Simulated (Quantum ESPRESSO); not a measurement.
# Bilayer T-TiS2: surface electronic structure, part 3 of 9

How far below the vacuum do the levels of bilayer T-TiS2 lie, and where along the normal do they sit?

Quantum ESPRESSO 7.5; DFT, PBE, plane waves, ultrasoft GBRV pseudopotentials, scalar-relativistic.

So far. Step 2 (The crystal that the slab is cut from: self-consistent …): The run ends at a pressure of 0.57 GPa, with forces up to 0.13 eV/Å.

## 4. Projected DOS and spectra

projwfc.x splits the states by atom and shell, which the spectra need, since each shell has its own cross section.

The input, projwfc.in:

```
&projwfc
  prefix = 'pes'
  outdir = './tmp'
  filpdos = 'pes'
  ngauss = 0
  degauss = 0.00735
  DeltaE = 0.05
  Emin = -23.06
  Emax = 18.94
/
```

On the command line:

```console
$ OMP_NUM_THREADS=1 mpirun -n 8 projwfc.x -nk 8 -in projwfc.in > projwfc.out
```

The program printed:

```text
[banner, memory and clock lines left out]
Program PROJWFC v.7.5 starts

          URL

     ./tmp/pes.save/

     IMPORTANT: XC functional enforced from input :
     Exchange-correlation= PBE
                           (   1   4   3   4   0   0   0)
     Any further DFT definition will be discarded
     Please, verify this is what you really want

     G-vector sticks info

     Check: negative core charge=   -0.000003

     negative rho (up, down):  4.842E-03 0.000E+00

     Gaussian broadening (read from input): ngauss,degauss=   0    0.007350

     Calling projwave ....

  Problem Sizes
  natomwfc =           54
  nbnd     =           48
  nkstot   =          138
  npwx     =         5361
  nkb      =          162

     Atomic states used for projection
     (read from pseudopotential files):

     state #   1: atom   1 (Ti ), wfc  1 (l=0 m= 1)
     state #   2: atom   1 (Ti ), wfc  2 (l=1 m= 1)
     state #   3: atom   1 (Ti ), wfc  2 (l=1 m= 2)
     state #   4: atom   1 (Ti ), wfc  2 (l=1 m= 3)
     state #   5: atom   1 (Ti ), wfc  3 (l=0 m= 1)
     state #   6: atom   1 (Ti ), wfc  4 (l=2 m= 1)
     state #   7: atom   1 (Ti ), wfc  4 (l=2 m= 2)
     state #   8: atom   1 (Ti ), wfc  4 (l=2 m= 3)
     state #   9: atom   1 (Ti ), wfc  4 (l=2 m= 4)
     state #  10: atom   1 (Ti ), wfc  4 (l=2 m= 5)
     state #  11: atom   2 (Ti ), wfc  1 (l=0 m= 1)
     state #  12: atom   2 (Ti ), wfc  2 (l=1 m= 1)
     state #  13: atom   2 (Ti ), wfc  2 (l=1 m= 2)
     state #  14: atom   2 (Ti ), wfc  2 (l=1 m= 3)
     state #  15: atom   2 (Ti ), wfc  3 (l=0 m= 1)
     state #  16: atom   2 (Ti ), wfc  4 (l=2 m= 1)
[...]
state #  23: atom   3 (Ti ), wfc  2 (l=1 m= 2)
     state #  24: atom   3 (Ti ), wfc  2 (l=1 m= 3)
     state #  25: atom   3 (Ti ), wfc  3 (l=0 m= 1)
     state #  26: atom   3 (Ti ), wfc  4 (l=2 m= 1)
     state #  27: atom   3 (Ti ), wfc  4 (l=2 m= 2)
     state #  28: atom   3 (Ti ), wfc  4 (l=2 m= 3)
     state #  29: atom   3 (Ti ), wfc  4 (l=2 m= 4)
     state #  30: atom   3 (Ti ), wfc  4 (l=2 m= 5)
     state #  31: atom   4 (S  ), wfc  1 (l=0 m= 1)
     state #  32: atom   4 (S  ), wfc  2 (l=1 m= 1)
     state #  33: atom   4 (S  ), wfc  2 (l=1 m= 2)
     state #  34: atom   4 (S  ), wfc  2 (l=1 m= 3)
     state #  35: atom   5 (S  ), wfc  1 (l=0 m= 1)
     state #  36: atom   5 (S  ), wfc  2 (l=1 m= 1)
     state #  37: atom   5 (S  ), wfc  2 (l=1 m= 2)
     state #  38: atom   5 (S  ), wfc  2 (l=1 m= 3)
     state #  39: atom   6 (S  ), wfc  1 (l=0 m= 1)
     state #  40: atom   6 (S  ), wfc  2 (l=1 m= 1)
     state #  41: atom   6 (S  ), wfc  2 (l=1 m= 2)
     state #  42: atom   6 (S  ), wfc  2 (l=1 m= 3)
     state #  43: atom   7 (S  ), wfc  1 (l=0 m= 1)
     state #  44: atom   7 (S  ), wfc  2 (l=1 m= 1)
     state #  45: atom   7 (S  ), wfc  2 (l=1 m= 2)
     state #  46: atom   7 (S  ), wfc  2 (l=1 m= 3)
     state #  47: atom   8 (S  ), wfc  1 (l=0 m= 1)
     state #  48: atom   8 (S  ), wfc  2 (l=1 m= 1)
     state #  49: atom   8 (S  ), wfc  2 (l=1 m= 2)
     state #  50: atom   8 (S  ), wfc  2 (l=1 m= 3)
     state #  51: atom   9 (S  ), wfc  1 (l=0 m= 1)
     state #  52: atom   9 (S  ), wfc  2 (l=1 m= 1)
     state #  53: atom   9 (S  ), wfc  2 (l=1 m= 2)
     state #  54: atom   9 (S  ), wfc  2 (l=1 m= 3)

 k =   0.0000000000  0.0000000000  0.0000000000
==== e(   1) =   -50.72028 eV ====
     psi = 0.979*[#  21]+0.007*[#  32]+0.007*[#  52]+0.003*[#  25]+0.002*[#  31]
          +0.002*[#  51]
    |psi|^2 = 1.000
==== e(   2) =   -50.71864 eV ====
     psi = 0.979*[#   1]+0.007*[#  36]+0.007*[#  44]+0.003*[#   5]+0.002*[#  35]
          +0.002*[#  43]
    |psi|^2 = 1.000
==== e(   3) =   -50.71727 eV ====
     psi = 0.979*[#  11]+0.007*[#  40]+0.007*[#  48]+0.003*[#  15]+0.002*[#  39]
          +0.002*[#  47]
    |psi|^2 = 1.000
==== e(   4) =   -26.95084 eV ====
     psi = 0.990*[#  22]+0.004*[#  31]+0.004*[#  51]
    |psi|^2 = 0.999
==== e(   5) =   -26.94929 eV ====
     psi = 0.990*[#   2]+0.004*[#  35]+0.004*[#  43]
    |psi|^2 = 0.999
==== e(   6) =   -26.94762 eV ====
     psi = 0.990*[#  12]+0.004*[#  39]+0.004*[#  47]
    |psi|^2 = 0.999
==== e(   7) =   -26.90115 eV ====
     psi = 0.498*[#  23]+0.498*[#  24]
    |psi|^2 = 0.999
==== e(   8) =   -26.90115 eV ====
     psi = 0.498*[#  23]+0.498*[#  24]
    |psi|^2 = 0.999
==== e(   9) =   -26.90014 eV ====
     psi = 0.498*[#   3]+0.498*[#   4]
    |psi|^2 = 0.999
==== e(  10) =   -26.90014 eV ====
     psi = 0.498*[#   3]+0.498*[#   4]
    |psi|^2 = 0.999
==== e(  11) =   -26.89862 eV ====
     psi = 0.498*[#  13]+0.498*[#  14]
    |psi|^2 = 0.999
==== e(  12) =   -26.89862 eV ====
     psi = 0.498*[#  13]+0.498*[#  14]
    |psi|^2 = 0.999
==== e(  13) =    -6.67676 eV ====
     psi = 0.141*[#  35]+0.137*[#   5]+0.132*[#  47]+0.127*[#  15]+0.118*[#  43]
          +0.109*[#  39]+0.077*[#  25]+0.073*[#  31]+0.072*[#  51]+0.003*[#   1]
          +0.003*[#  11]+0.002*[#  21]+0.001*[#  44]+0.001*[#  40]
    |psi|^2 = 1.000
==== e(  14) =    -6.55364 eV ====
     psi = 0.257*[#  25]+0.248*[#  51]+0.246*[#  31]+0.058*[#  35]+0.050*[#  47]
          +0.040*[#   5]+0.033*[#  15]+0.023*[#  43]+0.018*[#  39]+0.007*[#  21]
          +0.006*[#  32]+0.006*[#  52]+0.003*[#  44]+0.003*[#  40]+0.001*[#   1]

    |psi|^2 = 1.000
==== e(  15) =    -6.53335 eV ====
     psi = 0.186*[#  39]+0.173*[#  15]+0.171*[#  43]+0.156*[#   5]+0.149*[#  47]
          +0.131*[#  35]+0.007*[#  48]+0.006*[#  36]+0.005*[#  11]+0.004*[#   1]
          +0.003*[#  40]+0.003*[#  31]+0.003*[#  44]+0.001*[#  51]
    |psi|^2 = 1.000
==== e(  16) =    -5.41029 eV ====
     psi = 0.278*[#  43]+0.264*[#  39]+0.223*[#  35]+0.206*[#  47]+0.005*[#  48]
          +0.005*[#  36]+0.004*[#   2]+0.004*[#  12]+0.003*[#  51]+0.002*[#  32]
          +0.001*[#  52]
    |psi|^2 = 0.996
[...]
psi = 0.347*[#  31]+0.345*[#  51]+0.095*[#  47]+0.079*[#  35]+0.062*[#  39]
          +0.048*[#  43]+0.005*[#  22]+0.003*[#  40]+0.003*[#  44]+0.002*[#  52]
          +0.002*[#  32]+0.001*[#  12]
[...]
psi = 0.178*[#  35]+0.178*[#  47]+0.173*[#  39]+0.173*[#  43]+0.143*[#  31]
          +0.142*[#  51]+0.003*[#   2]+0.003*[#  12]+0.002*[#  22]
[...]
psi = 0.149*[#  36]+0.147*[#  48]+0.128*[#  44]+0.126*[#  40]+0.107*[#  32]
          +0.106*[#  52]+0.048*[#   6]+0.047*[#  16]+0.036*[#  26]+0.013*[#   5]
          +0.013*[#  15]+0.011*[#  43]+0.011*[#  39]+0.010*[#  25]+0.008*[#  35]
          +0.008*[#  47]+0.007*[#  51]+0.007*[#  31]+0.004*[#   1]+0.003*[#  11]
          +0.003*[#  21]
[...]
psi = 0.239*[#  32]+0.236*[#  52]+0.122*[#  26]+0.100*[#  48]+0.093*[#  36]
[...]
+0.003*[#  32]+0.003*[#  52]+0.003*[#  21]
[...]
+0.131*[#  51]+0.003*[#   2]+0.003*[#  12]+0.002*[#  22]
[...]
+0.002*[#  21]
[...]
+0.002*[#  11]
[...]
+0.003*[#  21]
[...]
+0.013*[#  53]+0.013*[#  54]+0.007*[#  27]+0.007*[#  28]
[...]
+0.044*[#  53]+0.044*[#  54]
[...]
+0.044*[#  53]+0.044*[#  54]
[...]
+0.056*[#  37]+0.056*[#  38]
[...]
+0.056*[#  37]+0.056*[#  38]
[...]
+0.075*[#  53]+0.075*[#  54]
[...]
+0.001*[#  35]+0.001*[#  47]+0.001*[#  51]
[...]
+0.003*[#  39]+0.003*[#  43]+0.003*[#  47]
[...]
+0.006*[#  39]+0.004*[#  31]+0.004*[#  51]
[...]
k =   0.0000000000  0.0000000000 -0.0948866161
[...]
+0.002*[#  51]
[...]
psi = 0.990*[#  22]+0.004*[#  31]+0.004*[#  51]
[...]
psi = 0.990*[#   2]+0.004*[#  35]+0.004*[#  43]
[...]
psi = 0.990*[#  12]+0.004*[#  39]+0.004*[#  47]
[...]
psi = 0.498*[#  23]+0.498*[#  24]
[...]
psi = 0.498*[#  23]+0.498*[#  24]
[...]
psi = 0.498*[#   3]+0.498*[#   4]
[...]
psi = 0.498*[#   3]+0.498*[#   4]
[...]
+0.003*[#  11]+0.003*[#   1]+0.003*[#  21]
[...]
+0.001*[#  22]+0.001*[#  43]+0.001*[#  39]
[...]
+0.114*[#  46]+0.111*[#  37]+0.111*[#  38]
[...]
+0.114*[#  46]+0.111*[#  37]+0.111*[#  38]
[...]
+0.096*[#   8]+0.045*[#   9]+0.045*[#  10]
[...]
+0.096*[#   8]+0.045*[#   9]+0.045*[#  10]
[...]
+0.006*[#  39]+0.005*[#  31]+0.005*[#  51]
[...]
k =   0.0000000000  0.0641500299  0.0000000000
[...]
psi = 0.990*[#  22]+0.004*[#  31]+0.004*[#  51]
[...]
psi = 0.989*[#   2]+0.004*[#  35]+0.004*[#  43]
[...]
psi = 0.990*[#  12]+0.004*[#  39]+0.004*[#  47]
[...]
k =   0.0000000000  0.0641500299  0.0474433080
[...]
psi = 0.990*[#  22]+0.004*[#  31]+0.004*[#  51]
[...]
psi = 0.989*[#   2]+0.004*[#  35]+0.004*[#  43]
[...]
psi = 0.990*[#  12]+0.004*[#  39]+0.004*[#  47]
[...]
+0.001*[#   6]+0.001*[#  16]
[...]
+0.001*[#  51]+0.001*[#  47]
[...]
+0.001*[#  52]+0.001*[#   5]
[...]
+0.003*[#  27]+0.003*[#  28]
[...]
k =   0.0000000000  0.0641500299 -0.0948866161
[...]
psi = 0.990*[#  22]+0.004*[#  31]+0.004*[#  51]
[...]
psi = 0.989*[#   2]+0.004*[#  35]+0.004*[#  43]
[...]
psi = 0.990*[#  12]+0.004*[#  39]+0.004*[#  47]
[...]
psi = 0.498*[#   3]+0.498*[#   4]
[...]
psi = 0.498*[#  13]+0.498*[#  14]
[...]
+0.010*[#  33]+0.010*[#  34]+0.010*[#  53]+0.010*[#  54]
[...]
+0.027*[#  53]+0.027*[#  54]+0.022*[#  27]+0.022*[#  28]
[...]
k =   0.0000000000  0.1283000598  0.0000000000
[...]
psi = 0.989*[#  22]+0.003*[#  31]+0.003*[#  51]
[...]
psi = 0.989*[#   2]+0.003*[#  35]+0.003*[#  43]
[...]
psi = 0.989*[#  12]+0.003*[#  39]+0.003*[#  47]
[...]
psi = 0.497*[#  23]+0.497*[#  24]
[...]
psi = 0.497*[#   3]+0.497*[#   4]
[...]
psi = 0.497*[#  13]+0.497*[#  14]
[...]
psi = 0.498*[#  23]+0.498*[#  24]
[...]
psi = 0.498*[#   3]+0.498*[#   4]
[...]
psi = 0.498*[#  13]+0.498*[#  14]
[...]
+0.003*[#  11]+0.002*[#  21]+0.001*[#  44]+0.001*[#  40]
[...]
[... cut ...]
=   -26.94615 eV ====
[...]
+0.002*[#  50]
[...]
+0.005*[#  20]+0.001*[#  25]+0.002*[#  36]+0.001*[#  48]
[...]
+0.002*[#  10]+0.001*[#  32]+0.001*[#  52]
[...]
+0.001*[#  44]+0.001*[#  52]
[...]
+0.001*[#  24]+0.001*[#  13]+0.001*[#  14]
[...]
+0.001*[#  47]
[...]
+0.001*[#   6]+0.001*[#  47]+0.001*[#  39]+0.001*[#  35]
[...]
+0.001*[#  20]+0.001*[#   5]+0.001*[#  15]
[...]
+0.001*[#  31]+0.001*[#  51]
[...]
+0.005*[#  28]
[...]
+0.002*[#  18]
[...]
+0.006*[#   8]
[...]
+0.001*[#  43]+0.001*[#   2]+0.001*[#  25]
[...]
+0.002*[#  35]+0.002*[#  47]+0.002*[#  31]+0.002*[#  51]
[...]
+0.001*[#  16]+0.001*[#  26]
[...]
+0.003*[#  19]+0.003*[#  20]+0.003*[#   9]+0.003*[#  10]
[...]
+0.006*[#  15]+0.005*[#  31]+0.005*[#  51]+0.004*[#  25]
[...]
+0.001*[#  31]+0.001*[#  51]
[...]
+0.002*[#  22]+0.001*[#   6]+0.001*[#  16]
[...]
+0.001*[#  28]
    |psi|^2 = 0.985
==== e(  37) =     7.64226 eV ====
     psi = 0.170*[#   6]+0.161*[#  16]+0.108*[#  26]+0.035*[#   7]+0.035*[#   8]
[...]
+0.007*[#  34]+0.007*[#  53]+0.007*[#  54]
    |psi|^2 = 0.946
==== e(  38) =     7.69196 eV ====
     psi = 0.215*[#  26]+0.135*[#  16]+0.129*[#   6]+0.039*[#  27]+0.039*[#  28]
[...]
+0.007*[#  50]+0.006*[#  37]+0.006*[#  38]
    |psi|^2 = 0.948
==== e(  39) =     7.81527 eV ====
     psi = 0.187*[#  16]+0.186*[#   6]+0.161*[#  26]+0.029*[#  17]+0.029*[#  18]
[...]
+0.007*[#  34]+0.007*[#  53]+0.007*[#  54]
    |psi|^2 = 0.952
==== e(  40) =     8.48052 eV ====
     psi = 0.247*[#   9]+0.247*[#  10]+0.161*[#  19]+0.161*[#  20]+0.023*[#   7]
[...]
|psi|^2 = 0.985
==== e(  41) =     8.48456 eV ====
     psi = 0.280*[#  29]+0.280*[#  30]+0.103*[#  19]+0.103*[#  20]+0.032*[#   9]
[...]
|psi|^2 = 0.985
==== e(  42) =     8.51479 eV ====
     psi = 0.149*[#  19]+0.149*[#  20]+0.135*[#   9]+0.135*[#  10]+0.128*[#  29]
[...]
+0.007*[#  52]
    |psi|^2 = 0.988
==== e(  43) =     8.64124 eV ====
     psi = 0.145*[#   6]+0.136*[#  16]+0.128*[#  26]+0.074*[#   9]+0.074*[#  10]
[...]
+0.005*[#  45]+0.005*[#  46]+0.004*[#  41]+0.004*[#  42]+0.004*[#  49]
          +0.004*[#  50]+0.004*[#  33]+0.004*[#  34]+0.004*[#  53]+0.004*[#  54]
          +0.002*[#  44]+0.002*[#  40]+0.002*[#  52]+0.002*[#  32]+0.002*[#  36]
          +0.002*[#  48]
    |psi|^2 = 0.985
==== e(  44) =     8.68713 eV ====
     psi = 0.163*[#  26]+0.096*[#   6]+0.094*[#  16]+0.092*[#  29]+0.092*[#  30]
          +0.057*[#   9]+0.057*[#  10]+0.055*[#  19]+0.055*[#  20]+0.024*[#  27]
          +0.024*[#  28]+0.014*[#   7]+0.014*[#   8]+0.014*[#  17]+0.014*[#  18]
          +0.008*[#  25]+0.008*[#  33]+0.008*[#  34]+0.008*[#  53]+0.008*[#  54]
          +0.006*[#  32]+0.006*[#  52]+0.005*[#  37]+0.005*[#  38]+0.005*[#  44]
          +0.005*[#   5]+0.005*[#  40]+0.005*[#  45]+0.005*[#  46]+0.005*[#  15]
          +0.005*[#  49]+0.005*[#  50]+0.005*[#  41]+0.005*[#  42
```

It took 3.4 s on 8 MPI ranks of Arm Neoverse V2, shared host; 27 s of CPU time.

This step gave:

```
zero of energy                                 : Fermi level
share of occupied states in no projected shell : 0.0111 of the occupied states in the window
DOS at the Fermi level                         : 0.4894 states/eV/cell
```

The spectra weight each projected shell by its atomic cross section (Dirac–Hartree–Slater) and angular factor, for unpolarised light with the analyser at 60° from the beam. Broadening, on top of any smearing of the DOS itself: a Gaussian of 0.1 eV and a Lorentzian of 0.05 eV plus 0.05 times the binding energy (full widths), Fermi edge at 20 K. Curves are cut 10 eV under the photon energy, above any shell that the free atom's threshold puts out of reach, or at the lower edge of the window: 10.9 eV at 21.2 eV, 15.3 eV at 40.8 eV, 15.3 eV at 1486.7 eV and 15.3 eV at 8047.8 eV. Dipole terms alone, which is rough above 3 keV; no background, satellites or final-state effects.

Share of each shell in the spectrum's area (%), by photon energy:

| shell | 21.2 eV | 40.8 eV | 1486.7 eV | 8047.8 eV |
| --- | --- | --- | --- | --- |
| Ti 4s | 0.1 | 0.5 | 2.0 | 3.9 |
| Ti 3d | 33.6 | 68.2 | 3.2 | 0.3 |
| S 3s | 0.0 | 12.8 | 58.6 | 84.9 |
| S 3p | 66.2 | 18.5 | 36.1 | 10.8 |

The DOS rests on a finite mesh, so a small value at the Fermi level is uncertain. At the Fermi level the DOS is 0.49 states/eV a cell, a small value.

(Part 3 of 9 ends here.)

[Logs are printed without paths, hosts, clocks, repeated set-up lines and the standing remarks that a program may print on its own settings, such as how far it seeks lower states.]

[Hosts, paths, dates, database ids (printed as entryN), source tags and the programs' standing remarks are cut or masked in the printed files.]

[Maps of the electrostatic potential energy from the unnamed code leave out the sawtooth potential of an applied field or a dipole correction, so their vacuum need not be flat; work functions include it.]
